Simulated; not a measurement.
# PtSeS (model structure): convergence and level of theory in optics

Aim: to see which settings the spectrum of PtSeS (model structure) depends on, and what each costs. The cell was made here by substitution or stacking, whether or not such a phase is known.

Calculated with an electronic-structure code; DFT, PBE, plane-wave PAW, default files, scalar-relativistic, independent-particle optical response without local fields.

Report form: the programs' logs are mostly left out.

### 1. Set-up

The cell holds 3 atoms: 1 Pt, 1 Se and 1 S. Its edges and angles: a = 3.590 Å, b = 3.590 Å, c = 28.680 Å, α = 90.0°, β = 90.0°, γ = 120.0°. The Se of the upper face replaced by S in a single layer of PtSe2. Vacuum lies along c. The height across the vacuum is the one that the program set for its solve, not the one typed.

### 2. Relaxation

The structure was built or cut out here, so it is relaxed before any spectrum is computed.

This step: DFT, PBE, plane-wave PAW, default files, scalar-relativistic, relaxation.

input.yaml reads:

```yaml
crystal:
  lattice:
    - [3.59029255, 0.0, 0.0]
    - [-1.79514628, 3.10928455, 0.0]
    - [0.0, 0.0, 18.531]
  atoms:
    - { symbol: Pt, position: [0.33333333, 0.66666667, 0.5] }
    - { symbol: Se, position: [0.66666667, 0.33333333, 0.43416097] }
    - { symbol: S, position: [0.0, 0.0, 0.56583903] }
  periodic: [true, true, false]
kpoints:
  mp_grid: { grid: [9, 9, 1] }
scf:
  occupations: { method: fermi_dirac, width: 0.05 }
hamiltonian:
  xc: pbe
  pseudopotentials: { kind: paw }
output:
  forces: true
  stress: true
relax:
  f_tol: 0.02
  max_steps: 50
  cell: {}
```

The run is started by

```
> dft run input.yaml --threads 4 --pin off --max-ram 8192MiB --backend cpu --events-out ev --progress --plain --runs-dir out
```

Elapsed: 12 s, on 4 threads of Intel Xeon 6975P-C (Granite Rapids), shared host; peak memory 0.64 GiB.

With the open boundary the program solves in a cell lengthened to 28.7 Å along the normal; volumes below are of that cell.

Relaxation path:

```
step  energy less that of the first step (eV)  largest force component (eV/Å)  volume (Å³)
   1                                   0.0000                          1.9667       320.16
   2                                  -0.1610                          0.5709       330.17
   3                                  -0.1815                          0.1261       333.40
   4                                  -0.1821                          0.0230       332.80
   5                                  -0.1821                          0.0032       332.75
  6*                                  -0.1825                          0.0032       332.75
```

Relaxation steps marked * repeat the geometry before them on a plane-wave basis chosen anew for their cell, so energy and pressure can jump there.

Forces are held to the 6 operations that the run works with; a distortion that breaks them can't arise in this run.

```
cell as run  before  after  change
      a (Å)   3.590  3.660  +1.9 %
      b (Å)   3.590  3.660  +1.9 %
```

The atoms that moved most (Å, along periodic axes as changes of fractional coordinates times the final cell, across vacuum about the mean position):

```
atom     dx     dy      dz  length
 Se2  0.000  0.000  -0.072   0.072
 Pt1  0.000  0.000   0.044   0.044
  S3  0.000  0.000   0.029   0.029
```

The relaxed structure:

```xyz
3
Lattice="3.6602 0.0000 0.0000 -1.8301 3.1698 0.0000 0.0000 0.0000 28.6803" Properties=species:S:1:pos:R:3
Pt    0.0000    2.1132    9.3092
Se    1.8301    1.0566    7.9732
S     0.0000    0.0000   10.5141
```

The relaxation ends with a largest force component of 0.0032 eV/Å.

### 3. Spectrum

With the density converged, the vertical transitions are summed over the zone.

This step: DFT, PBE, plane-wave PAW, default files, scalar-relativistic, independent-particle optical response without local fields.

input.yaml reads:

```yaml
crystal:
  lattice:
    - [3.6601511963, 2.9e-09, 0.0]
    - [-1.8300756007, 3.1697839162, 0.0]
    - [0.0, 0.0, 28.6802522597]
  atoms:
    - { symbol: Pt, position: [0.3333333333, 0.6666666667, 0.3245853065] }
    - { symbol: Se, position: [0.6666666667, 0.3333333333, 0.2780022834] }
    - { symbol: S, position: [0.0, 0.0, 0.3665984461] }
  periodic: [true, true, false]
kpoints:
  mp_grid: { grid: [8, 8, 1] }
scf:
  occupations: { method: fixed }
hamiltonian:
  xc: pbe
  pseudopotentials: { kind: paw }
output:
  optics:
    e_range: [0, 20]
    de: 0.05
    sigma: 0.05
    nscf_kmesh: { grid: [15, 15, 1] }
    bands: { spectra_wanted_up_to: 20 }
```

Elapsed: 45 s, on 4 threads; peak memory 1.6 GiB.

Numbers from this step:

```
static polarisability along x                         : 7.570 Å
onset (0.5 % absorbance, or the direct gap if higher) : 1.621 eV
strongest absorbance peak                             : 6.706 eV
peak absorbance                                       : 19.34 %
least direct gap on the mesh                          : 1.621 eV
bands summed                                          : 110
spectra valid up to                                   : 27.30 eV
program's estimate of the k-sum error in Im epsilon   : 0.07 %
electrons in the f-sum                                : 22.64
```

The absorbance of the free sheet, E ∥ x or y has structure finer than the step of the table below, so its rows give means over 1 eV, whole bins alone (the curve runs from 0 to 20 eV). Peaks (eV: height): 2.0: 18.8, 2.9: 18.2, 3.7: 13.0, 4.3: 12.9, 6.7: 19.3, 11.2: 13.4, 12.6: 13.7.

Absorbance of the free sheet, E ∥ x or y against photon energy; means over each step:

```
photon energy (eV)  absorbance of the free sheet, E ∥ x or y (%)
                 1                                       0.00118
                 2                                          12.5
                 3                                          12.3
                 4                                          8.98
                 5                                          5.54
                 6                                          10.5
                 7                                          14.6
                 8                                          6.36
                 9                                          5.22
                10                                          7.29
                11                                          9.83
                12                                          11.6
                13                                          9.44
                14                                          7.82
                15                                          6.24
                16                                          4.51
                17                                          4.16
                18                                          3.39
                19                                          2.93
```

### 4. Coarser mesh, 9×9×1

A change of the response mesh tests the sum over the zone.

input.yaml: that of step 3 with these lines changed.

```diff
@@ -22,3 +22,3 @@
     sigma: 0.05
-    nscf_kmesh: { grid: [15, 15, 1] }
+    nscf_kmesh: { grid: [9, 9, 1] }
     bands: { spectra_wanted_up_to: 20 }
```

Run time: 29 s. Hardware: 4 threads; peak memory 1.3 GiB; 1.7 min of CPU time.

Numbers from this step:

* static polarisability along x: 7.571 Å
* onset (0.5 % absorbance, or the direct gap if higher): 1.597 eV
* peak absorbance: 19.33 %
* least direct gap on the mesh: 1.597 eV
* spectra valid up to: 27.31 eV
* program's estimate of the k-sum error in Im epsilon: 0.13 %
* electrons in the f-sum: 22.65

The absorbance of the free sheet has structure finer than the step of the table below, so its rows give means over 0.5 eV, whole bins alone (the curve runs from 0 to 20 eV). Peaks (eV: height): base run 2.05: 18.8, 2.90: 18.2, 3.70: 13.0, 4.30: 12.9, 6.70: 19.3, 11.25: 13.4, 12.55: 13.7; coarser mesh, 9×9×1 2.05: 18.8, 2.90: 18.2, 3.70: 13.0, 4.30: 12.9, 6.70: 19.3, 11.25: 13.4, 12.55: 13.7.

The runs together. Table of absorbance of the free sheet by photon energy; means over each step:

```
photon energy (eV)  base run (%)  coarser mesh, 9×9×1 (%)
               1.0             0                        0
               1.5          3.24                     3.24
               2.0          15.8                     15.8
               2.5          11.7                     11.7
               3.0          14.2                     14.2
               3.5          10.1                     10.1
               4.0          8.10                     8.09
               4.5          6.61                     6.62
               5.0          6.24                     6.24
               5.5          4.95                     4.95
               6.0          11.0                     11.0
               6.5          16.3                     16.3
               7.0          14.5                     14.5
               7.5          9.74                     9.75
               8.0          6.34                     6.34
               8.5          5.00                     5.01
               9.0          5.02                     5.03
               9.5          6.11                     6.11
              10.0          7.80                     7.79
              10.5          7.59                     7.59
              11.0          9.67                     9.67
              11.5          12.0                     12.0
              12.0          11.1                     11.1
              12.5          12.6                     12.6
              13.0          8.72                     8.72
              13.5          8.04                     8.04
              14.0          7.98                     7.98
              14.5          6.86                     6.86
              15.0          6.34                     6.34
              15.5          5.23                     5.23
              16.0          4.37                     4.37
              16.5          4.40                     4.40
              17.0          4.16                     4.16
              17.5          3.75                     3.75
              18.0          3.34                     3.34
              18.5          3.24                     3.24
              19.0          2.85                     2.85
              19.5          2.65                     2.65
```

The static polarisability stays at 7.57 Å, the least direct gap goes from 1.62 to 1.60 eV, the onset goes from 1.62 to 1.60 eV and the strongest peak stays at 6.71 eV, in 64 % of the base run's time.

### 5. Spin-orbit coupling

Does spin-orbit coupling matter here? It needs spinor wave functions, so it costs several times more.

This step: DFT, PBE, plane-wave PAW, default files, with spin-orbit coupling, independent-particle optical response without local fields.

input.yaml: that of step 4 with these lines changed.

```diff
@@ -16,3 +16,6 @@
   xc: pbe
-  pseudopotentials: { kind: paw }
+  pseudopotentials: { kind: paw_fr }
+magnetization:
+  noncollinear: true
+  spin_orbit: true
 output:
@@ -22,3 +25,3 @@
     sigma: 0.05
-    nscf_kmesh: { grid: [9, 9, 1] }
+    nscf_kmesh: { grid: [15, 15, 1] }
     bands: { spectra_wanted_up_to: 20 }
```

The job ended after 5.8 min (4 threads; peak memory 4 GiB; 18 min of CPU time).

Read-outs, printed or worked out from the files:

* static polarisability along x: 7.396 Å
* onset (0.5 % absorbance, or the direct gap if higher): 1.488 eV
* strongest absorbance peak: 6.761 eV
* peak absorbance: 16.33 %
* least direct gap on the mesh: 1.488 eV
* bands summed: 221
* spectra valid up to: 27.37 eV
* program's estimate of the k-sum error in Im epsilon: 0.11 %
* electrons in the f-sum: 22.69

The absorbance of the free sheet has structure finer than the step of the table below, so its rows give means over 0.5 eV, whole bins alone (the curve runs from 0 to 20 eV). Peaks (eV: height): base run 2.05: 18.8, 2.90: 18.2, 3.70: 13.0, 4.30: 12.9, 6.70: 19.3, 11.25: 13.4, 12.55: 13.7; spin-orbit coupling 2.25: 14.9, 2.85: 14.3, 3.85: 12.0, 5.80: 11.8, 6.75: 16.3, 11.60: 12.4, 12.60: 12.4.

The runs together. The absorbance of the free sheet by photon energy; means over each step:

```
photon energy (eV)  base run (%)  spin-orbit coupling (%)
               1.0             0                        0
               1.5          3.24                     3.91
               2.0          15.8                     13.1
               2.5          11.7                     13.0
               3.0          14.2                     13.6
               3.5          10.1                     10.1
               4.0          8.10                     8.91
               4.5          6.61                     7.69
               5.0          6.24                     6.15
               5.5          4.95                     6.01
               6.0          11.0                     11.6
               6.5          16.3                     14.4
               7.0          14.5                     13.7
               7.5          9.74                     10.8
               8.0          6.34                     6.87
               8.5          5.00                     5.44
               9.0          5.02                     5.55
               9.5          6.11                     6.64
              10.0          7.80                     7.73
              10.5          7.59                     7.82
              11.0          9.67                     9.84
              11.5          12.0                     11.6
              12.0          11.1                     10.9
              12.5          12.6                     11.5
              13.0          8.72                     8.79
              13.5          8.04                     7.81
              14.0          7.98                     7.90
              14.5          6.86                     7.08
              15.0          6.34                     6.44
              15.5          5.23                     5.27
              16.0          4.37                     4.57
              16.5          4.40                     4.29
              17.0          4.16                     4.03
              17.5          3.75                     3.84
              18.0          3.34                     3.40
              18.5          3.24                     3.19
              19.0          2.85                     2.97
              19.5          2.65                     2.69
```

The static polarisability goes from 7.57 to 7.40 Å, the least direct gap goes from 1.62 to 1.49 eV, the onset goes from 1.62 to 1.49 eV and the strongest peak goes from 6.71 to 6.76 eV, at 7.8 times the base run's time.

### 6. Runs side by side

Times are for 4 threads of Intel Xeon 6975P-C (Granite Rapids), shared host. The runs compared:

```
no.                  run  onset (0.5 % absorbance, or the direct gap if higher) (eV)  static polarisability along x (Å)  strongest absorbance peak (eV)     time  memory (GiB)
  1             spectrum                                                       1.621                              7.570                           6.706     45 s           1.6
  2  coarser mesh, 9×9×1                                                       1.597                              7.571                           6.706     29 s           1.3
  3  spin-orbit coupling                                                       1.488                              7.396                           6.761  5.8 min           4.0
```

### 7. Results

```json
{
  "static polarisability along x": "7.57 Å",
  "onset (0.5 % absorbance, or the direct gap if higher)": "1.62 eV",
  "strongest absorbance peak": "6.71 eV",
  "peak absorbance": "19.3 %"
}
```

What this shows: The static polarisability moves most in “spin-orbit coupling” (-2 %). It changes by under 1 % in “coarser mesh, 9×9×1”. Lines 0.05 eV wide carry a tail of absorption under the direct gap, past the threshold already at 1.52 eV. Across the runs of step 6 the onset (0.5 % absorbance, or the direct gap if higher) runs from 1.49 eV (spin-orbit coupling) to 1.62 eV (spectrum), while the wall time spans a factor of 12. Excitons and phonon-assisted transitions are missing, and so are local fields; PBE gaps are as a rule too small, which pulls the onset down and the polarisability up. In the base run ε includes the program's bounded estimate of what the bands above those summed add. Spin-orbit coupling is left out of the base run although heavy atoms are present. In the base run the cell is 28.7 Å high, and the in-plane polarisability is (ε − 1) times that height over 4π; a run in another cell uses its own height.

[Logs are printed without paths, hosts, clocks, repeated set-up lines and the standing remarks that a program may print on its own settings, such as how far it seeks lower states.]

[Hosts, paths, dates, database ids (printed as entryN), source tags and the programs' standing remarks are cut or masked in the printed files.]
